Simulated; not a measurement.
# SiC (P6_3mc): Li_Si, q = 0, part 2 of 2

How does the lattice of SiC (P6_3mc) respond to Li_Si at charge 0, and which states lie at the filling edge? The model is a cell of 108 host atoms with 1 Si taken out and 1 Li put in.

Plane-wave PAW DFT, r2SCAN; relaxation and single points of a defect supercell.

So far: The starting structure; Relaxing the atoms, r2SCAN.

### 2. Relaxing the atoms, r2SCAN (continued)

Level of this step: plane-wave PAW DFT, r2SCAN; relaxation of all atoms of a defect supercell; PAW set soft_1.

Relaxation path:

```
step  energy less that of the first step (eV)  largest force component (eV/Å)
   1                                   0.0000                          2.8494
   2                                  -2.9954                          1.1720
   3                                  -3.6990                          1.0487
   4                                  -3.9159                          0.2843
   5                                  -3.8785                          0.4962
   6                                  -3.9334                          0.1208
   7                                  -3.9376                          0.0273
   8                                  -3.9378                          0.0086
```

Relaxation step 5 was tried and not accepted.

The atoms that moved most (Å, from the sites as typed, ahead of the random displacement, the mean shift of all atoms taken out):

```
 atom      dx      dy      dz  length
 C107   0.168   0.101   0.071   0.208
 C104  -0.011   0.007  -0.199   0.200
  C59  -0.003  -0.187   0.068   0.199
  C71  -0.108   0.063   0.042   0.132
Li101   0.047  -0.020   0.001   0.051
 Si62  -0.024   0.014  -0.003   0.028
  C45   0.002  -0.012   0.018   0.022
 Si99  -0.003   0.000   0.021   0.021
```

The largest force component ends at 0.0086 eV/Å, within the tolerance of 0.02 eV/Å. The energy fell by 3.94 eV, counted from the randomly displaced start.

Neighbours of Li101 at the end:

```
atom  distance (Å)
 C71         2.065
C107         2.066
 C59         2.067
C104         2.095
Si29         3.036
Si89         3.038
Si98         3.077
Si99         3.082
Si50         3.084
 Si5         3.086
Si51         3.086
Si53         3.093
Si63         3.104
Si77         3.109
Si65         3.114
Si62         3.131
```

### 3. Single point on the relaxed structure

The relaxed structure is kept and the sampling changed to a 2×2×2 shifted mesh. This run also reports how far each state near the gap is spread, and the spin density at the nuclei.

The sampling is now a 2×2×2 shifted mesh.

The input, q0_M3.point/input.yaml:

```yaml
crystal:
  checkpoint: "../q0_M3.relax.run"
  host: checkpoint
basis:
  ecutwfc: 500
  xc_grid: 2
hamiltonian:
  xc: r2scan
  pseudopotentials: { kind: paw, paw: { folder: soft_1 } }
kpoints:
  mp_grid: { grid: [2, 2, 2], shift: [0.5, 0.5, 0.5] }
magnetization:
  spin_polarized: true
  initial_magnetization: 3
  spin_locking: { lock_magnetization: hard }
scf:
  occupations: { method: fermi_dirac, width: 0.01 }
  max_iter: 60
output:
  forces: true
  eigenvalues: true
  charged_corrections:
    epsilon: [7.09, 7.09, 7.35]
    static_epsilon: [10.43, 10.43, 10.95]
    defect_position: [0.666667, 0.666667, 0.499722]
  eigenstates: { localisation: true }
  populations: true
  efg: {}
checkpoint:
  read: "../q0_M3.relax.run"
  write: "../q0_M3.point.run"
  compress: false
  write_wavefunctions: false
  write_every: 100000
```

Started as:

```sh
$ dft run input.yaml --threads 4 --pin off --max-ram 15073MiB --backend cpu --events-out ev --progress --plain --runs-dir out
```

Numbers of over 12 decimals in the logs are rounded to 6 here.

What it wrote:

```text
[...]
crystal.checkpoint: the structure is that of <dir>, a `relax` run, at its step 8: its result, under r2scan at a charge of 0 e; 108 atoms read, 0 with a starting moment; crystal.structure_sha256 for this input is
[...]
Crystal: 108 atoms, lattice volume = 1116.095 Å³
Basis set: ecut = 500 eV, 28399 PW (Γ), exchange–correlation on 144×144×240 points (8 copies of the dense FFT grid, shifted against one another)
Bands: 325, of which v1, the nominal top of the filled ones, is band 216 counted from 1 (215 counted from 0)
Symmetry: 1 space group operations
[...]
k-points: 4 of 8 (time reversal used)
[...]
Stability of the state it starts from, as read at its close in the collinear treatment: not read, because the mixer in use, unlike msr1, does not test its closes by its own steps (another_mixer); its run was given moments
Starting moments: Σ|m| = 3 μB on 108 of 108 sites; this step starts from the density that it was given
[...]
SCF iter  11: F=-47692.519363 eV  HF=-47692.519363 eV  |F-HF|=2.87e-9  |Δ(HF+E_count)|=   5.02e-8  Δρ=1.02e-6 (↑8.62e-7 ↓1.02e-6)  dr2=3.42e-8  dr2_τ=2.85e-10  dr2_m=1.60e-9  M=3.000 μB ∫|m|=3.362 μB  ethr=2.32e-11  ⟨swp⟩=9.4  Hψ=9437  notcnv=0
SCF 1 converged in 11 iterations: F = -47692.519363 eV  dr2 = 3.42e-8
[...]
this state was not tested for a lower state beside it, because the mixer in use, unlike msr1, does not test its closes by its own steps (another_mixer; see scf.mixing.algorithm and scf.lower_state_search)
SCF converged after 11 iterations
Magnetization: 3.0000 μB (217.0000 up, 214.0000 down)
Absolute magnetization: 3.3692 μB (∫|ρ↑−ρ↓|, with the PAW one-centre terms)
[...]
Per-site moments (μB) at R_I (Å): [(-1.1139348891118571e-5, 0.776349), (-0.00058769, 0.775741), (-0.0010616, 0.776641), [... 105 left out ...]
Free energy (F): -47692.519363 eV
[...]
Internal energy: -47692.519363 eV  (E = F + TS)
E sigma→0 (E₀):  -47692.519363 eV
Fermi energy:    9.578742 (↑ 10.619403, ↓ 9.520317) eV
[...]
--- Forces (eV/Å), atoms counted from 1 ---
  atom   1  Si     0.04233875    -0.02777451     0.03956568
  atom   2  Si    -0.04654409     0.02354340     0.02253176
  [... 26 atoms left out ...]
  atom  29  Si     0.01819114     0.06749453     0.08679849
  [... 29 atoms left out ...]
  atom  59  C      0.04663821     0.00623350     0.00020407
  [... 3 atoms left out ...]
  atom  63  Si     0.07214060    -0.03288948     0.15527747
  [... 1 atom left out ...]
  atom  65  Si    -0.02441348    -0.07130547     0.00778737
  [... 5 atoms left out ...]
  atom  71  C     -0.21658398     0.12046649     0.01061154
  [... 5 atoms left out ...]
  atom  77  Si     0.04882332     0.06390641     0.01613725
  [... 11 atoms left out ...]
  atom  89  Si    -0.00540197    -0.06203003     0.06900207
  [... 11 atoms left out ...]
  atom 101  Li    -0.02963039     0.01240651    -0.01684482
  [... 2 atoms left out ...]
  atom 104  C      0.09182893    -0.06480737    -0.14150929
  [... 2 atoms left out ...]
  atom 107  C     -0.00411704    -0.06310960    -0.00154946
  [... 1 atom left out ...]
  max |Σ_I F_I| component: 7.99e-2 eV/Å
--- PAW observables at the nuclei: V_zz in 10²¹ V/m², potentials from the cell's mean, atoms counted from 1 ---
  [... 56 lines on atoms farther from the defect left out ...]
  atom  29  Si V_zz =    -1.057486   η = 0.7972   by run symmetry: allowed
            electrostatic potential = -1361.444161 V   contact ρ = 12850.724433 e/Å³   contact ρ_s (e/Å³): all electrons -0.201019, valence -0.187748
  [... 58 lines on atoms farther from the defect left out ...]
  atom  59  C  V_zz =    +2.371422   η = 0.0273   by run symmetry: allowed
[...]
atom  63  Si V_zz =    -1.169618   η = 0.1559   by run symmetry: allowed
[...]
atom  65  Si V_zz =    -1.406585   η = 0.4376   by run symmetry: allowed
[...]
atom  71  C  V_zz =    +1.521530   η = 0.0513   by run symmetry: allowed
[...]
atom  77  Si V_zz =    -1.400487   η = 0.4509   by run symmetry: allowed
[...]
atom  89  Si V_zz =    -1.089691   η = 0.7435   by run symmetry: allowed
[...]
atom 101  Li V_zz =    +0.042493   η = 0.5863   by run symmetry: allowed
[...]
atom 104  C  V_zz =    +2.943715   η = 0.0096   by run symmetry: allowed
[...]
atom 107  C  V_zz =    +2.443560   η = 0.0240   by run symmetry: allowed
[...]
--- Band table (eV; the first three rows and the last of 8) ---
[...]
[... further k-points left out ...]
--- Löwdin populations: 108 sites ---
  site symbol       q [e]    m [muB]
     0     Si      2.9325    -0.0001
     1     Si      2.9315    -0.0015
  [... 26 atoms left out ...]
    28     Si      2.9521    -0.0252
  [... 29 atoms left out ...]
    58      C      4.9133     0.6253
  [... 3 atoms left out ...]
    62     Si      2.9502    -0.0179
  [... 1 atom left out ...]
    64     Si      2.9508    -0.0184
  [... 5 atoms left out ...]
    70      C      4.9634     0.5021
  [... 5 atoms left out ...]
    76     Si      2.9510    -0.0185
  [... 11 atoms left out ...]
    88     Si      2.9521    -0.0247
  [... 11 atoms left out ...]
   100     Li      2.2863     0.0041
  [... 2 atoms left out ...]
   103      C      4.8841     0.6803
  [... 2 atoms left out ...]
   106      C      4.9077     0.6391
  [... 1 atom left out ...]
  spilling = 0.010231 (of n_electrons = 431.000000)
```

The job ended after 8.2 min (4 threads of Arm Neoverse V1, shared host; peak memory 9.2 GiB; 32 min of CPU time).

Reading the cycles: dr2 is the Hartree energy of the density residual (eV), the measure of convergence; HF is the Harris–Foulkes estimate of the energy, which meets the free energy F at convergence.

Under r2SCAN at a 2×2×2 shifted mesh the largest force component on this structure is 0.22 eV/Å, so it isn't at rest in these settings.

States next to the filling edge at the first k-point, on the run's own zero (eigenstates.tsv). The participation number counts the atoms that a state is spread over, of 108; bands count from 0.

```
spin  band  energy (eV)  occupation  participation  largest share on  share
down   208        8.608        1.00           71.6               C59   0.03
down   209        8.691        1.00           75.5                C7   0.03
down   210        8.734        1.00           77.2               C92   0.03
down   211        8.801        1.00           78.0               C71   0.02
down   212        8.928        1.00           78.4               C19   0.02
down   213        9.193        1.00           19.7               C71   0.14
down   214        9.848        0.00           10.8              C107   0.19
down   215       10.291        0.00            8.4              C104   0.30
down   216       10.354        0.00            9.5               C71   0.21
down   217       12.168        0.00           83.4              Si76   0.02
down   218       12.205        0.00           88.4               Si4   0.02
  up   211        8.628        1.00           65.5                C8   0.03
  up   212        8.764        1.00           65.1               C71   0.04
  up   213        8.809        1.00           73.2               C43   0.03
  up   214        8.879        1.00           48.6              C107   0.08
  up   215        9.030        1.00           40.2               C59   0.09
  up   216        9.182        1.00           14.8               C71   0.21
  up   217       12.147        0.00           85.5              Si64   0.02
  up   218       12.172        0.00           91.3               Si4   0.02
  up   219       12.461        0.00           90.6              Si87   0.02
  up   220       12.489        0.00           80.9              Si15   0.03
  up   221       12.726        0.00          103.1               Si4   0.01
```

Under r2SCAN at the first k-point of a 2×2×2 shifted mesh, the highest filled state is spin down, spread over 20 of 108 atoms, and the lowest empty one, 0.65 eV above it, is spin down, spread over 11 of 108 atoms.

Valence electrons by atom (Löwdin), nearest atoms first, with the excess over far atoms of the same element, which can also hold differences between inequivalent host sites (the log counts sites from 0):

```
 atom  distance from the centre (Å)  electrons  excess
Li101                          0.05      2.286       -
  C71                          2.02      4.963  -0.014
  C59                          2.08      4.913  -0.064
 C104                          2.09      4.884  -0.093
 C107                          2.09      4.908  -0.069
 Si65                          3.07      2.951   0.010
 Si77                          3.07      2.951   0.010
 Si89                          3.08      2.952   0.011
```

The largest moments in the atoms' spheres: C104 0.35, C107 0.33, C59 0.33, C71 0.27, Li101 0.08, C47 0.07 μB.

Isotropic hyperfine couplings from the contact spin densities (Fermi contact term with core polarisation, no dipolar part), the largest:

```
 atom  isotope  distance from the centre (Å)  contact spin density (e/Å³)  A (MHz)
 C104      13C                          2.09                        0.552     30.7
  C71      13C                          2.02                        0.522     29.0
 C107      13C                          2.09                        0.517     28.7
  C59      13C                          2.08                        0.516     28.7
Li101      7Li                          0.05                        0.127     10.9
 Si62     29Si                          3.10                       -0.219      9.6
 Si98     29Si                          3.09                       -0.213      9.3
 Si50     29Si                          3.09                       -0.212      9.3
 Si99     29Si                          3.10                       -0.203      8.9
 Si29     29Si                          3.08                       -0.201      8.8
```

From the caveats of place-levels on the r2SCAN run of this state at a 2×2×2 shifted mesh, each cut to its opening words:

- charge 0 (3 μB): flagged: stability check not made

### 4. Results

```json
{"charge": "0", "total moment": "3.00 μB, locked in the input", "energy gained in the first finished relaxation of this state as set up": "3.94 eV, from the randomly displaced start", "largest displacement from the ideal sites": "0.21 Å", "neighbours of Li101": "C 2.07, C 2.07, C 2.07, C 2.09, Si 3.04, Si 3.04, Si 3.08, Si 3.08, Si 3.08, Si 3.09, Si 3.09, Si 3.09 Å", "move of Li101 off its site": "0.05 Å", "highest filled state at the first k-point": "spin down, spread over 20 of 108 atoms", "lowest empty state at the first k-point": "0.65 eV above it, spin down, spread over 11 of 108 atoms", "largest moment in an atom's sphere": "0.35 μB on C104; 2 others come within a tenth of that"}
```

What this shows: At charge 0 the cell relaxes by 3.94 eV from its start (a figure that depends in part on that start) in its first finished relaxation; after the last one (r2SCAN) atoms stand up to 0.21 Å from the ideal sites; at the first k-point the highest filled state is spread over 20 of 108 atoms and the lowest empty one lies 0.65 eV above it. place-levels (r2SCAN) holds charge 0 at 3 μB (lowest) and 1 μB (0.07 eV over the lowest), and puts (+1/0) at -0.02 eV and (0/−1) at 0.80 eV above the valence top, with a gap of 2.37 eV. The energy fell by 3.938 eV from the randomly displaced start; against the sites as typed, C107 ends farthest off, by 0.21 Å, once the mean shift is taken out. Limits: r2SCAN makes the gap too small and tends to spread out bound carriers; force components of up to 0.22 eV/Å remain in a run at the final settings.

[Logs are printed without paths, hosts, clocks, repeated set-up lines and the standing remarks that a program may print on its own settings, such as how far it seeks lower states.]

[Hosts, paths, dates, database ids (printed as entryN), source tags and the programs' standing remarks are cut or masked in the printed files.]

[A defect's name tells the site on which it was built; relaxed atoms can leave that site.]

[For some hosts the program warned that the k-mesh of the response run may be too coarse for force constants and the static dielectric constant; such warnings are not shown here.]
